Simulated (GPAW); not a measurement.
# Quasiparticle gap of HfS2 (P-3m1) in GPAW

How does a plane-wave GW calculation on HfS2 (P-3m1) run from the first input to the gap?

Main program and level: GPAW 26.7.0; PBE and many-body steps on it, plane waves.

**The experiments to reproduce.**

- Gap 1.96 eV: fundamental indirect gap, first of three quoted experimental values; bulk crystal (quoted in “Stress-Tuned Optical Transitions in Layered 1T-MX2 (M=Hf, Zr, Sn; X=S, Se) Crystals”, 2022, pmc:9565717).

Report form: the programs' logs are mostly left out.

**1. Set-up**

The structure is trigonal, space group P-3m1 (No. 164). Conventional cell: a = 3.640 Å, b = 3.640 Å, c = 6.056 Å, α = 90.00°, β = 90.00°, γ = 120.00°. Nearest to Hf lie 6 S at 2.54 Å. Nearest to S lie 3 Hf at 2.54 Å. Farther neighbours and most contacts between anions are not listed.

The cell and positions are those that the Materials Project relaxed with its own functionals (PBE, PBE+U or r2SCAN), kept fixed. Spin-orbit coupling is left out unless a step names it.

**2. Ground state**

This step: GPAW 26.7.0; DFT, PBE, plane waves, PAW.

The ground-state density comes first.

The input, run.py:

```python
import json
import numpy as np
from gpaw.mpi import world
from ase import Atoms
from gpaw import GPAW, PW, FermiDirac

atoms = Atoms(['Hf', 'S', 'S'],
    cell=[[3.6396641800, 0.0000000000, 0.0000000000],
      [-1.8198320900, 3.1520416411, 0.0000000000],
      [0.0000000000, 0.0000000000, 6.0555624700]],
    scaled_positions=[[0.0000000000, 0.0000000000, 0.0000000000],
      [0.6666666667, 0.3333333333, 0.7639520500],
      [0.3333333333, 0.6666666667, 0.2360479500]],
    pbc=(True, True, True))
calc = GPAW(mode=PW(450),
    xc='PBE',
    kpts={'size': (6, 6, 4), 'gamma': True},
    occupations=FermiDirac(0.001),
    nbands=-7,
    convergence={'density': 1e-6, 'bands': -3},
    maxiter=100,
    txt='gs.txt')
atoms.calc = calc
res = {'energy': atoms.get_potential_energy()}
kpts = calc.get_ibz_k_points()
res['kpts'] = kpts
res['eigenvalues'] = [calc.get_eigenvalues(kpt=k) for k in range(len(kpts))]
res['n_electrons'] = calc.get_number_of_electrons()
calc.write('gs.gpw')

if world.rank == 0:
    with open('result.json', 'w') as f:
        json.dump(res, f, default=lambda x: x.tolist())
```

Command:

```console
mpirun -n 4 gpaw python run.py
```

It took 6.7 s on 4 MPI ranks of Arm Neoverse V1, shared host; peak memory 0.63 GiB; 26 s of CPU time.

Numbers from this step:

- total energy: -20.40 eV
- gap: 1.225 eV
- k of the valence top: 0, 0, 0
- k of the conduction bottom: 0.5, 0.5, 0.5
- least direct gap: 1.978 eV

The gap is indirect, with the least direct gap 0.75 eV higher.

**3. Bands along the symmetry lines**

The cheap functional maps the bands first; the places of the edges decide which points the dearer methods must see.

The input, run.py:

```python
import json
import numpy as np
from gpaw.mpi import world
from gpaw import GPAW

path = [[0.000000, 0.000000, 0.000000],
    [0.062500, 0.000000, 0.000000],
    [0.125000, 0.000000, 0.000000],
    [0.187500, 0.000000, 0.000000],
    [0.250000, 0.000000, 0.000000],
    [0.312500, 0.000000, 0.000000],
    [0.375000, 0.000000, 0.000000],
    [0.437500, 0.000000, 0.000000],
    [0.500000, 0.000000, 0.000000],
    [0.479167, 0.041667, 0.000000],
    [0.458333, 0.083333, 0.000000],
    [0.437500, 0.125000, 0.000000],
    [0.416667, 0.166667, 0.000000],
    [0.395833, 0.208333, 0.000000],
    [0.375000, 0.250000, 0.000000],
    [0.354167, 0.291667, 0.000000],
    [0.333333, 0.333333, 0.000000],
    [0.291667, 0.291667, 0.000000],
    [0.250000, 0.250000, 0.000000],
    [0.208333, 0.208333, 0.000000],
    [0.166667, 0.166667, 0.000000],
    [0.125000, 0.125000, 0.000000],
    [0.083333, 0.083333, 0.000000],
    [0.041667, 0.041667, 0.000000],
    [0.000000, 0.000000, 0.000000],
    [0.000000, 0.000000, 0.062500],
    [0.000000, 0.000000, 0.125000],
    [0.000000, 0.000000, 0.187500],
    [0.000000, 0.000000, 0.250000],
    [0.000000, 0.000000, 0.312500],
    [0.000000, 0.000000, 0.375000],
    [0.000000, 0.000000, 0.437500],
    [0.000000, 0.000000, 0.500000],
    [0.062500, 0.000000, 0.500000],
    [0.125000, 0.000000, 0.500000],
    [0.187500, 0.000000, 0.500000],
    [0.250000, 0.000000, 0.500000],
    [0.312500, 0.000000, 0.500000],
    [0.375000, 0.000000, 0.500000],
    [0.437500, 0.000000, 0.500000],
    [0.500000, 0.000000, 0.500000],
    [0.479167, 0.041667, 0.500000],
    [0.458333, 0.083333, 0.500000],
    [0.437500, 0.125000, 0.500000],
    [0.416667, 0.166667, 0.500000],
    [0.395833, 0.208333, 0.500000],
    [0.375000, 0.250000, 0.500000],
    [0.354167, 0.291667, 0.500000],
    [0.333333, 0.333333, 0.500000],
    [0.291667, 0.291667, 0.500000],
    [0.250000, 0.250000, 0.500000],
    [0.208333, 0.208333, 0.500000],
    [0.166667, 0.166667, 0.500000],
    [0.125000, 0.125000, 0.500000],
    [0.083333, 0.083333, 0.500000],
    [0.041667, 0.041667, 0.500000],
    [0.000000, 0.000000, 0.500000],
    [0.500000, 0.000000, 0.500000],
    [0.500000, 0.000000, 0.437500],
    [0.500000, 0.000000, 0.375000],
    [0.500000, 0.000000, 0.312500],
    [0.500000, 0.000000, 0.250000],
    [0.500000, 0.000000, 0.187500],
    [0.500000, 0.000000, 0.125000],
    [0.500000, 0.000000, 0.062500],
    [0.500000, -0.000000, 0.000000],
    [0.333333, 0.333333, 0.500000],
    [0.333333, 0.333333, 0.437500],
    [0.333333, 0.333333, 0.375000],
    [0.333333, 0.333333, 0.312500],
    [0.333333, 0.333333, 0.250000],
    [0.333333, 0.333333, 0.187500],
    [0.333333, 0.333333, 0.125000],
    [0.333333, 0.333333, 0.062500],
    [0.333333, 0.333333, 0.000000]]
calc = GPAW('gs.gpw').fixed_density(kpts=path,
    symmetry='off',
    nbands=22,
    convergence={'bands': 18},
    txt='bands.txt')
res = {}
kpts = calc.get_ibz_k_points()
res['kpts'] = kpts
res['eigenvalues'] = [calc.get_eigenvalues(kpt=k) for k in range(len(kpts))]
res['n_electrons'] = calc.get_number_of_electrons()

if world.rank == 0:
    with open('result.json', 'w') as f:
        json.dump(res, f, default=lambda x: x.tolist())
```

Command:

```console
mpirun -n 4 gpaw python run.py
```

Wall time 12 s (4 MPI ranks); peak memory 0.71 GiB.

Numbers from this step:

- gap: 1.187 eV
- k of the valence top: 0.125, 0, 0
- k of the conduction bottom: 0.5, 0, 0.5
- least direct gap: 1.976 eV

The gap is 1.187 eV, −0.038 eV from the run before at this level.

The electronic bands at the labelled points (eV, zero at the top of the highest filled band):

| point | band 9 | band 10 | band 11 | band 12 | band 13 | band 14 | band 15 | band 16 |
| --- | --- | --- | --- | --- | --- | --- | --- | --- |
| Γ | -2.74 | -0.06 | -0.04 | -0.04 | 2.02 | 2.02 | 2.70 | 5.55 |
| halfway | -2.58 | -2.47 | -0.98 | -0.37 | 1.71 | 3.26 | 3.54 | 5.46 |
| M | -2.43 | -2.38 | -1.74 | -1.24 | 1.33 | 4.04 | 4.06 | 6.37 |
| halfway | -2.46 | -2.23 | -2.08 | -1.58 | 2.19 | 3.76 | 3.87 | 5.69 |
| K | -3.44 | -2.02 | -2.02 | -1.62 | 2.62 | 3.73 | 3.73 | 5.72 |
| halfway | -2.97 | -2.32 | -1.60 | -0.48 | 2.28 | 2.82 | 4.00 | 4.98 |
| Γ | -2.74 | -0.06 | -0.04 | -0.04 | 2.02 | 2.02 | 2.70 | 5.55 |
| halfway | -2.73 | -0.80 | -0.08 | -0.08 | 2.00 | 2.00 | 2.87 | 5.72 |
| A | -2.72 | -1.60 | -0.13 | -0.13 | 1.99 | 1.99 | 2.96 | 5.89 |
| halfway | -2.48 | -2.18 | -0.97 | -0.72 | 1.62 | 3.30 | 3.84 | 5.04 |
| L | -2.54 | -2.26 | -1.06 | -0.90 | 1.19 | 4.03 | 4.10 | 5.87 |
| halfway | -2.47 | -2.36 | -1.79 | -1.18 | 1.96 | 3.80 | 3.87 | 5.59 |
| H | -3.59 | -2.02 | -1.75 | -1.75 | 2.78 | 3.45 | 3.45 | 6.22 |
| halfway | -2.54 | -2.01 | -1.65 | -0.70 | 2.46 | 2.52 | 4.13 | 5.19 |
| A | -2.72 | -1.60 | -0.13 | -0.13 | 1.99 | 1.99 | 2.96 | 5.89 |
| jump to L | -2.54 | -2.26 | -1.06 | -0.90 | 1.19 | 4.03 | 4.10 | 5.87 |
| halfway | -2.49 | -2.30 | -1.30 | -1.15 | 1.28 | 4.04 | 4.08 | 5.94 |
| M | -2.43 | -2.38 | -1.74 | -1.24 | 1.33 | 4.04 | 4.06 | 6.37 |
| jump to H | -3.59 | -2.02 | -1.75 | -1.75 | 2.78 | 3.45 | 3.45 | 6.22 |
| halfway | -3.52 | -1.88 | -1.88 | -1.81 | 2.70 | 3.58 | 3.58 | 5.96 |
| K | -3.44 | -2.02 | -2.02 | -1.62 | 2.62 | 3.73 | 3.73 | 5.72 |

**4. Empty states on the mesh, 6×6×4 mesh, 167 bands**

The sums over transitions need many empty states on a uniform mesh; this step solves for them.

The input, run.py:

```python
import json
import numpy as np
from gpaw.mpi import world
from gpaw import GPAW

calc = GPAW('gs.gpw').fixed_density(kpts={'size': (6, 6, 4), 'gamma': True},
    parallel={'domain': 1, 'band': 1},
    txt='nscf.txt')
calc.diagonalize_full_hamiltonian(nbands=167)
calc.write('full.gpw', mode='all')
res = {}
kpts = calc.get_ibz_k_points()
res['kpts'] = kpts
res['eigenvalues'] = [calc.get_eigenvalues(kpt=k) for k in range(len(kpts))]
res['n_electrons'] = calc.get_number_of_electrons()

if world.rank == 0:
    with open('result.json', 'w') as f:
        json.dump(res, f, default=lambda x: x.tolist())
```

Command:

```console
mpirun -n 4 gpaw python run.py
```

It took 28 s on 4 MPI ranks; peak memory 1.4 GiB.

Numbers from this step:

```yaml
gap: 1.225 eV
k_of_the_valence_top: 0, 0, 0
k_of_the_conduction_bottom: 0.5, 0.5, 0.5
least_direct_gap: 1.978 eV
k_points_computed: 24
lowest_point_of_the_top_converged_band_above_the_valence_top: 90.6622 eV
```

On this mesh the gap is 1.225 eV.

**5. Screening and self-energy, 6×6×4 mesh, 157 bands, screening to 100 eV**

Now the one-shot GW correction: screening in the RPA, then the self-energy of the levels asked for.

This step: G0W0 on PBE, plane waves, PAW.

The input, run.py:

```python
import json
import numpy as np
from gpaw.mpi import world
from gpaw.response.g0w0 import G0W0

gw = G0W0('full.gpw',
    filename='gw',
    kpts=[0, 4, 23],
    bands=(10, 14),
    ecut=100,
    nbands=157,
    integrate_gamma='WS',
    ppa=True)
gw.calculate()
res = {mode: {k: v for k, v in r.items() if k != 'sigma_eskwn'}
       for mode, r in gw.all_results.items()}

if world.rank == 0:
    with open('result.json', 'w') as f:
        json.dump(res, f, default=lambda x: x.tolist())
```

Command:

```console
mpirun -n 4 gpaw python run.py
```

Elapsed: 4.3 min, on 4 MPI ranks; peak memory 1.5 GiB.

This step gave:

```yaml
g0w0_gap_on_the_points_computed: 2.182 eV
least_direct_g0w0_gap_on_the_computed_points: 3.075 eV
z_at_the_valence_top: 0.7818
z_at_the_conduction_bottom: 0.8012
starting_gap_on_the_mesh: 1.225 eV
k_of_the_valence_top: 0, 0, 0
k_of_the_conduction_bottom: 0.5, 0.5, 0.5
```

The gap on the mesh goes from 1.23 eV to 2.18 eV, a correction of +0.96 eV.

Limits: finite bands, cutoff and mesh; no spin-orbit coupling. v1 is the top filled band, c1 the lowest empty one. The levels before and after the correction (eV, zero at the valence-band top of each column):

|  | conduction bottom | valence top |
| --- | --- | --- |
| Kohn-Sham | 1.23 | 0.00 |
| G0W0 | 2.18 | 0.00 |

|  | level | energy (eV) |
| --- | --- | --- |
| Kohn-Sham | Γ v2-v1 | 0.000 |
| Kohn-Sham | Γ c1-c2 | 2.055 |
| Kohn-Sham | (0.5 0.5 0.5) v2 | -1.026 |
| Kohn-Sham | (0.5 0.5 0.5) v1 | -0.865 |
| Kohn-Sham | (0.5 0.5 0.5) c1 | 1.225 |
| Kohn-Sham | (0.5 0.5 0.5) c2 | 4.071 |
| G0W0 | Γ v2-v1 | 0.000 |
| G0W0 | Γ c1-c2 | 3.200 |
| G0W0 | (0.5 0.5 0.5) v2 | -1.153 |
| G0W0 | (0.5 0.5 0.5) v1 | -0.983 |
| G0W0 | (0.5 0.5 0.5) c1 | 2.182 |
| G0W0 | (0.5 0.5 0.5) c2 | 5.440 |

**6. Where the time went**

Times are wall times on 4 MPI ranks of Arm Neoverse V1, shared host, good to a factor of about two.

| step | time | share | memory (GiB) |
| --- | --- | --- | --- |
| ground state | 6.7 s | 2 % | 0.63 |
| bands along the symmetry lines | 12 s | 4 % | 0.71 |
| empty states on the mesh | 28 s | 9 % | 1.4 |
| screening and self-energy | 4.3 min | 85 % | 1.5 |

**7. Results**

```yaml
pbe_gap: 1.19 eV, indirect
g0w0_gap_on_the_mesh: 2.18 eV
g0w0_gap_over_the_zone_rigid_shift: 2.14 eV
gw_settings: 6×6×4 mesh, 157 bands, screening to 100 eV, Godby-Needs plasmon pole
known_limits: not at the basis limit; no spin-orbit coupling
```

G0W0 moves the gap on the mesh from 1.23 eV to 2.18 eV (+0.96 eV), with Z of 0.78 and 0.80 at the edges. The mesh misses the band edges by 0.04 eV in all; a rigid shift gives 2.14 eV for the zone. Only 3 of the mesh's irreducible points were corrected, so a valley elsewhere could overtake. The dearest step here is «screening and self-energy». Against experiment, by G0W0@PBE: the gap of 2.14 eV lies +0.18 eV from the measured 1.96 eV (indirect, quoted 2022). The calculation has static nuclei and no excitons; a measured gap holds zero-point and thermal motion, which mostly lowers it. Bands and cutoff are finite, so the gap is not at the basis limit. The miss can reach some tenths of an eV and take either sign; the mesh is an error of its own. These stock PAW sets were not made for GW; the filled d or f shell of Hf lies in the frozen core, which bears on start and correction. In the G0W0 run levels were corrected at 3 k points alone, so a gap called «on the mesh» is the least over those, and an edge elsewhere would be missed. The many-body steps are scalar-relativistic: spin-orbit coupling is not in them.

[Paths, hosts, dates, memory and timing lines, banners, echoed tables and standing remarks are left out of the program output.]

[Logs are printed without paths, hosts, clocks, repeated set-up lines and the standing remarks that a program may print on its own settings, such as how far it seeks lower states.]

[Runs of the session that timed out or met a known fault of the program may be left out.]

[Hosts, paths, dates, database ids (printed as entryN), source tags and the programs' standing remarks are cut or masked in the printed files.]
